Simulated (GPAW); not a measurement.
**A GW chain in GPAW: BN (R3m)**

Aim: the G0W0 gap of BN (R3m) on LDA, step by step.

Program: GPAW 26.7.0. Level of theory: LDA and many-body steps on it, plane waves. Results are calculated unless marked as measured.

Most raw output is cut from this account.

## Step 1: Set-up

Symmetry: R3m, No. 160, trigonal system. The conventional cell has a = 2.502 Å, b = 2.502 Å, c = 10.119 Å, α = 90.00°, β = 90.00°, γ = 120.00°. Nearest to B lie 3 N at 1.44 Å. Nearest to N lie 3 B at 1.44 Å. Farther neighbours and most contacts between anions are not listed.

Structure file:

```
B N
1.0
     1.25112    0.72234    3.37293
    -1.25112    0.72234    3.37293
     0.00000   -1.44467    3.37293
B N
1 1
Direct
  0.99967 0.99967 0.99967
  0.33276 0.33276 0.33276
```

The cell and positions are those that the Materials Project relaxed with its own functionals (PBE, PBE+U or r2SCAN), kept fixed. This is not the form that BN usually takes at ambient conditions.

## Step 2: Ground state

This step: GPAW 26.7.0; DFT, LDA, plane waves, PAW.

The ground-state density comes first.

Input file run.py:

```python
import json
import numpy as np
from gpaw.mpi import world
from ase import Atoms
from gpaw import GPAW, PW, FermiDirac

atoms = Atoms(['B', 'N'],
    cell=[[1.2511217832, 0.7223354983, 3.3729344033],
      [-1.2511217832, 0.7223354983, 3.3729344033],
      [0.0000000000, -1.4446709967, 3.3729344033]],
    scaled_positions=[[0.9996712000, 0.9996712000, 0.9996712000],
      [0.3327618000, 0.3327618000, 0.3327618000]],
    pbc=(True, True, True))
calc = GPAW(mode=PW(600),
    xc='LDA',
    kpts={'size': (10, 10, 10), 'gamma': True},
    occupations=FermiDirac(0.001),
    nbands=-7,
    convergence={'density': 1e-6, 'bands': -3},
    maxiter=100,
    txt='gs.txt')
atoms.calc = calc
res = {'energy': atoms.get_potential_energy()}
kpts = calc.get_ibz_k_points()
res['kpts'] = kpts
res['eigenvalues'] = [calc.get_eigenvalues(kpt=k) for k in range(len(kpts))]
res['n_electrons'] = calc.get_number_of_electrons()
calc.write('gs.gpw')

if world.rank == 0:
    with open('result.json', 'w') as f:
        json.dump(res, f, default=lambda x: x.tolist())
```

On the command line:

```
> mpirun -n 4 gpaw python run.py
```

The job ended after 7.4 s (4 MPI ranks of Arm Neoverse V2, shared host; peak memory 0.63 GiB).

This step gave:

| Quantity | Value |
| --- | --- |
| total energy | -19.17 eV |
| gap | 4.058 eV |
| k of the valence top | 0.3, 0, -0.3 |
| k of the conduction bottom | 0.5, 0.5, 0 |
| least direct gap | 4.749 eV |

The gap is indirect, with the least direct gap 0.69 eV higher.

## Step 3: Bands along the symmetry lines

Levels along a band path, at the cheap level, show where the edges lie and whether the meshes to come will hold them.

Input file run.py:

```python
import json
import numpy as np
from gpaw.mpi import world
from gpaw import GPAW

path = [[0.000000, 0.000000, 0.000000],
    [-0.062500, -0.062500, -0.062500],
    [-0.125000, -0.125000, -0.125000],
    [-0.187500, -0.187500, -0.187500],
    [-0.250000, -0.250000, -0.250000],
    [-0.312500, -0.312500, -0.312500],
    [-0.375000, -0.375000, -0.375000],
    [-0.437500, -0.437500, -0.437500],
    [-0.500000, -0.500000, -0.500000],
    [-0.500000, -0.462155, -0.537845],
    [-0.500000, -0.424310, -0.575690],
    [-0.500000, -0.386466, -0.613534],
    [-0.500000, -0.348621, -0.651379],
    [-0.500000, -0.310776, -0.689224],
    [-0.500000, -0.272931, -0.727069],
    [-0.500000, -0.235087, -0.764913],
    [-0.500000, -0.197242, -0.802758],
    [-0.197242, 0.197242, -0.500000],
    [-0.172587, 0.172587, -0.500000],
    [-0.147931, 0.147931, -0.500000],
    [-0.123276, 0.123276, -0.500000],
    [-0.098621, 0.098621, -0.500000],
    [-0.073966, 0.073966, -0.500000],
    [-0.049310, 0.049310, -0.500000],
    [-0.024655, 0.024655, -0.500000],
    [0.000000, 0.000000, -0.500000],
    [0.000000, 0.000000, -0.437500],
    [0.000000, 0.000000, -0.375000],
    [0.000000, 0.000000, -0.312500],
    [0.000000, 0.000000, -0.250000],
    [0.000000, 0.000000, -0.187500],
    [0.000000, 0.000000, -0.125000],
    [0.000000, 0.000000, -0.062500],
    [0.000000, 0.000000, 0.000000],
    [0.000000, 0.043578, -0.043578],
    [0.000000, 0.087155, -0.087155],
    [0.000000, 0.130733, -0.130733],
    [0.000000, 0.174310, -0.174310],
    [0.000000, 0.217888, -0.217888],
    [0.000000, 0.261466, -0.261466],
    [0.000000, 0.305043, -0.305043],
    [-0.000000, 0.348621, -0.348621],
    [-0.348621, 0.000000, -0.651379],
    [-0.367543, 0.000000, -0.632457],
    [-0.386466, 0.000000, -0.613534],
    [-0.405388, 0.000000, -0.594612],
    [-0.424310, 0.000000, -0.575690],
    [-0.443233, 0.000000, -0.556767],
    [-0.462155, 0.000000, -0.537845],
    [-0.481078, 0.000000, -0.518922],
    [-0.500000, 0.000000, -0.500000],
    [-0.437500, 0.000000, -0.437500],
    [-0.375000, 0.000000, -0.375000],
    [-0.312500, 0.000000, -0.312500],
    [-0.250000, 0.000000, -0.250000],
    [-0.187500, 0.000000, -0.187500],
    [-0.125000, 0.000000, -0.125000],
    [-0.062500, 0.000000, -0.062500],
    [0.000000, 0.000000, 0.000000]]
calc = GPAW('gs.gpw').fixed_density(kpts=path,
    symmetry='off',
    nbands=14,
    convergence={'bands': 10},
    txt='bands.txt')
res = {}
kpts = calc.get_ibz_k_points()
res['kpts'] = kpts
res['eigenvalues'] = [calc.get_eigenvalues(kpt=k) for k in range(len(kpts))]
res['n_electrons'] = calc.get_number_of_electrons()

if world.rank == 0:
    with open('result.json', 'w') as f:
        json.dump(res, f, default=lambda x: x.tolist())
```

On the command line:

```
> mpirun -n 4 gpaw python run.py
```

Wall time 4.7 s (4 MPI ranks); peak memory 0.65 GiB; 18 s of CPU time.

This step gave:

```yaml
gap: 4.040 eV
k_of_the_valence_top: 0, 0.305, -0.305
k_of_the_conduction_bottom: -0.5, 0, -0.5
least_direct_gap: 4.590 eV
```

The gap is 4.040 eV, −0.018 eV from the run before at this level.

The electronic bands at the labelled points (eV, zero at the top of the highest filled band; v1 is the highest filled band, c1 the lowest empty one):

```csv
point,v4,v3,v2,v1,c1,c2,c3,c4
Γ,-17.65,-4.26,-1.34,-1.34,4.79,11.52,11.52,12.93
halfway,-17.51,-5.40,-1.35,-1.35,7.11,11.49,11.49,12.74
T,-17.37,-6.30,-1.36,-1.36,9.78,11.45,11.45,12.26
halfway,-16.13,-5.01,-4.48,-3.60,8.37,11.92,13.22,14.49
H2,-13.87,-8.03,-6.87,-0.44,4.63,12.06,13.83,15.73
jump to H0,-13.87,-8.03,-6.87,-0.44,4.63,12.06,13.83,15.73
halfway,-14.09,-8.53,-5.85,-0.23,4.93,11.50,13.47,14.15
L,-14.43,-8.95,-4.13,-0.66,5.08,9.83,12.66,14.63
halfway,-16.46,-5.10,-2.96,-2.96,6.84,9.53,11.25,15.99
Γ,-17.65,-4.26,-1.34,-1.34,4.79,11.52,11.52,12.93
halfway,-15.97,-5.74,-4.11,-2.20,7.52,8.24,12.56,14.99
S0,-13.81,-8.03,-7.03,-0.17,4.45,11.99,13.58,16.11
jump to S2,-13.81,-8.03,-7.03,-0.17,4.45,11.99,13.58,16.11
halfway,-14.16,-8.58,-5.33,-0.91,4.21,11.42,13.38,16.64
F,-14.36,-8.82,-4.19,-1.26,4.04,9.84,13.83,17.14
halfway,-16.41,-5.06,-3.34,-2.99,7.30,9.51,11.26,15.95
Γ,-17.65,-4.26,-1.34,-1.34,4.79,11.52,11.52,12.93
```

## Step 4: Empty states on the mesh, 8×8×8 mesh, 86 bands

The sums over transitions need many empty states on a uniform mesh; this step solves for them.

Input file run.py:

```python
import json
import numpy as np
from gpaw.mpi import world
from gpaw import GPAW

calc = GPAW('gs.gpw').fixed_density(kpts={'size': (8, 8, 8), 'gamma': True},
    parallel={'domain': 1, 'band': 1},
    txt='nscf.txt')
calc.diagonalize_full_hamiltonian(nbands=86)
calc.write('full.gpw', mode='all')
res = {}
kpts = calc.get_ibz_k_points()
res['kpts'] = kpts
res['eigenvalues'] = [calc.get_eigenvalues(kpt=k) for k in range(len(kpts))]
res['n_electrons'] = calc.get_number_of_electrons()

if world.rank == 0:
    with open('result.json', 'w') as f:
        json.dump(res, f, default=lambda x: x.tolist())
```

On the command line:

```
> mpirun -n 4 gpaw python run.py
```

It took 11 s on 4 MPI ranks; peak memory 0.84 GiB; 42 s of CPU time.

Numbers from this step:

| Item | Value |
| --- | --- |
| gap | 4.106 eV |
| k of the valence top | 0.5, 0.125, -0.125 |
| k of the conduction bottom | 0.5, 0.5, 0 |
| least direct gap | 4.809 eV |
| k points computed | 65 |
| lowest point of the top converged band, above the valence top | 139.7441 eV |

On this mesh the gap is 4.106 eV. The earlier step found 4.058 eV, so this mesh misses an edge.

## Step 5: Screening and self-energy, 8×8×8 mesh, 76 bands, screening to 150 eV

G0W0 replaces the xc potential by the self-energy, built once from these orbitals. Only a window of levels is corrected, while the sums run over the empty bands that the input names.

This step: G0W0 on LDA, plane waves, PAW.

Input file run.py:

```python
import json
import numpy as np
from gpaw.mpi import world
from gpaw.response.g0w0 import G0W0

gw = G0W0('full.gpw',
    filename='gw',
    kpts=[0, 22, 45, 60],
    bands=(2, 6),
    ecut=150,
    nbands=76,
    integrate_gamma='WS',
    ppa=True)
gw.calculate()
res = {mode: {k: v for k, v in r.items() if k != 'sigma_eskwn'}
       for mode, r in gw.all_results.items()}

if world.rank == 0:
    with open('result.json', 'w') as f:
        json.dump(res, f, default=lambda x: x.tolist())
```

On the command line:

```
> mpirun -n 4 gpaw python run.py
```

Run time: 6.7 min. Hardware: 4 MPI ranks; peak memory 1.3 GiB; 27 min of CPU time.

Numbers from this step:

| Item | Value |
| --- | --- |
| G0W0 gap on the mesh | 5.764 eV |
| least direct G0W0 gap on the computed points | 6.615 eV |
| Z at the valence top | 0.8016 |
| Z at the conduction bottom | 0.8374 |
| starting gap on the mesh | 4.106 eV |
| k of the valence top | 0.5, 0.125, -0.125 |
| k of the conduction bottom | 0.5, 0.5, 0 |

The gap on the mesh goes from 4.11 eV to 5.76 eV, a correction of +1.66 eV. The start differs from the 4.06 eV found before because the two sample other k points.

Limits: finite bands, cutoff and mesh. v1 is the top filled band, c1 the lowest empty one. The levels before and after the correction (eV, zero at the valence-band top of each column):

```
           conduction bottom  valence top
Kohn-Sham               4.11         0.00
     G0W0               5.76         0.00
```

|  | level | energy (eV) |
| --- | --- | --- |
| Kohn-Sham | (0.5 0.125 -0.125) v2 | -6.434 |
| Kohn-Sham | (0.5 0.125 -0.125) v1 | 0.000 |
| Kohn-Sham | (0.5 0.125 -0.125) c1 | 4.819 |
| Kohn-Sham | (0.5 0.125 -0.125) c2 | 11.639 |
| Kohn-Sham | (0.5 0.5 0) v2 | -4.128 |
| Kohn-Sham | (0.5 0.5 0) v1 | -1.189 |
| Kohn-Sham | (0.5 0.5 0) c1 | 4.106 |
| Kohn-Sham | (0.5 0.5 0) c2 | 9.906 |
| G0W0 | (0.5 0.125 -0.125) v2 | -7.217 |
| G0W0 | (0.5 0.125 -0.125) v1 | 0.000 |
| G0W0 | (0.5 0.125 -0.125) c1 | 6.627 |
| G0W0 | (0.5 0.125 -0.125) c2 | 13.286 |
| G0W0 | (0.5 0.5 0) v2 | -4.575 |
| G0W0 | (0.5 0.5 0) v1 | -1.371 |
| G0W0 | (0.5 0.5 0) c1 | 5.764 |
| G0W0 | (0.5 0.5 0) c2 | 11.854 |

## Step 6: Where the time went

Times are wall times on 4 MPI ranks of Arm Neoverse V2, shared host, good to a factor of about two.

| step | time | share | memory (GiB) |
| --- | --- | --- | --- |
| ground state | 7.4 s | 2 % | 0.63 |
| bands along the symmetry lines | 4.7 s | 1 % | 0.65 |
| empty states on the mesh | 11 s | 3 % | 0.84 |
| screening and self-energy | 6.7 min | 95 % | 1.3 |

## Step 7: Results

| Property | Result |
| --- | --- |
| LDA gap | 4.04 eV, indirect |
| G0W0 gap on the mesh | 5.76 eV |
| G0W0 gap over the zone (rigid shift) | 5.70 eV |
| GW settings | 8×8×8 mesh, 76 bands, screening to 150 eV, Godby-Needs plasmon pole |
| known limits | not at the basis limit |

In words: G0W0 moves the gap on the mesh from 4.11 eV to 5.76 eV (+1.66 eV), with Z of 0.80 and 0.84 at the edges. The mesh misses the band edges by 0.07 eV in all; a rigid shift gives 5.70 eV for the zone. The dearest step here is «screening and self-energy». Bands and cutoff are finite, so the gap is not at the basis limit. The miss can reach some tenths of an eV and take either sign; the mesh is an error of its own. These stock PAW sets were not made for GW. A denser mesh or path gives a starting gap of 4.04 eV: the GW mesh misses a band edge, so its gaps are not the fundamental one.

[Paths, hosts, dates, memory and timing lines, banners, echoed tables and standing remarks are left out of the program output.]

[Logs are printed without paths, hosts, clocks, repeated set-up lines and the standing remarks that a program may print on its own settings, such as how far it seeks lower states.]

[Runs of the session that timed out or met a known fault of the program may be left out.]

[Hosts, paths, dates, database ids (printed as entryN), source tags and the programs' standing remarks are cut or masked in the printed files.]
